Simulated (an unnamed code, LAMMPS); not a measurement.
# Gap against volume in glassy 83GeO2-8Al2O3-8SrO (mol %) (111 atoms)

Density of this cell: 3.90 g/cm³. The cell holds 111 atoms: 30 Ge, 6 Al, 3 Sr and 72 O. Cell: a = 11.555 Å, b = 11.909 Å, c = 11.640 Å, α = 91.6°, β = 89.7°, γ = 91.5°. The starting structure: 111 atoms (30 Ge, 6 Al, 3 Sr, 72 O) placed at random at 3.7 g/cm³, melted at 4000 K for 10 ps at fixed volume with the Morse and Coulomb pair potential with partial charges (Pedone, Malavasi, Menziani, Cormack and Segre, J. Phys. Chem. B 110, 11780 (2006)). Quenched from 4000 K to 300 K at 10 K/ps and fixed volume, held 10 ps at zero pressure.

Calculated with the unnamed code: Kohn-Sham DFT, PBE, PAW (set soft_1), plane waves; cutoff 420 eV, Γ point, gaussian smearing of 0.025 eV. The relaxed cell was scaled evenly and the atoms were relaxed at each volume. The gap is that between the highest filled and the lowest empty Kohn-Sham level on the run's k-points.

| volume (Å³/atom) | gap (eV) |
| --- | --- |
| 12.978 | 2.486 |
| 13.555 | 2.307 |
| 13.988 | ? |
| 14.420 | 2.186 |
| 14.853 | 2.088 |
| 15.286 | 1.997 |

Task: Fit a straight line in ln V to the rows given and interpolate to the withheld row.

**Working.**

A volume deformation potential makes the spacing linear in u = ln(V/V0), with V0 = 14.420 Å³ the relaxed volume; v is the spacing.

| u = ln(V/V0) | v (eV) |
| --- | --- |
| -0.105360 | 2.4865 |
| -0.0618761 | 2.3071 |
| 0 | 2.1855 |
| 0.0295588 | 2.0882 |
| 0.0582694 | 1.997 |

With n = 5: mean u = -0.0158817, mean v = 2.21286, Σ(u − ū)² = 0.017937, Σ(u − ū)(v − v̄) = -0.050925. Slope b = -0.050925 / 0.017937 = -2.8390; intercept a = v̄ − b ū = 2.1678.

At the withheld volume u = -0.03046, and v = a + b u.

Prediction at 13.988: 2.254 eV. The run gave 2.264 eV, so the fit is low by 0.0097 eV (0.43 % of the value).

The slope, -2.84 eV, says that the spacing narrows on expansion. Among the rows given, the largest miss of the fit is at 13.555, by 0.036 eV (7.4 % of the range of the table).

Limits: The table spans 16 % in volume, wide for a linear law. Semilocal functionals tend to put gaps under measured ones. Only the Γ point is sampled. Atoms move by up to 0.6 Å in these relaxations, so the structure changes along the series. Defect or tail levels can set the spacing of a disordered cell.

Wall times in the study that this comes from, which may hold more runs than are used here (unnamed code, PBE, SrAl2Ge10O24, 111 atoms, k-mesh 1×1×1, cutoff 420 eV), all on 4 threads of Arm Neoverse V2, shared host:

| run | runs | wall time |
| --- | --- | --- |
| SCF and DOS | 1 | 47 s |
| relaxation of atoms | 5 | 3.5 to 6.3 min each |

[Hosts, paths, dates, database ids (printed as entryN), source tags and the programs' standing remarks are cut or masked in the printed files.]
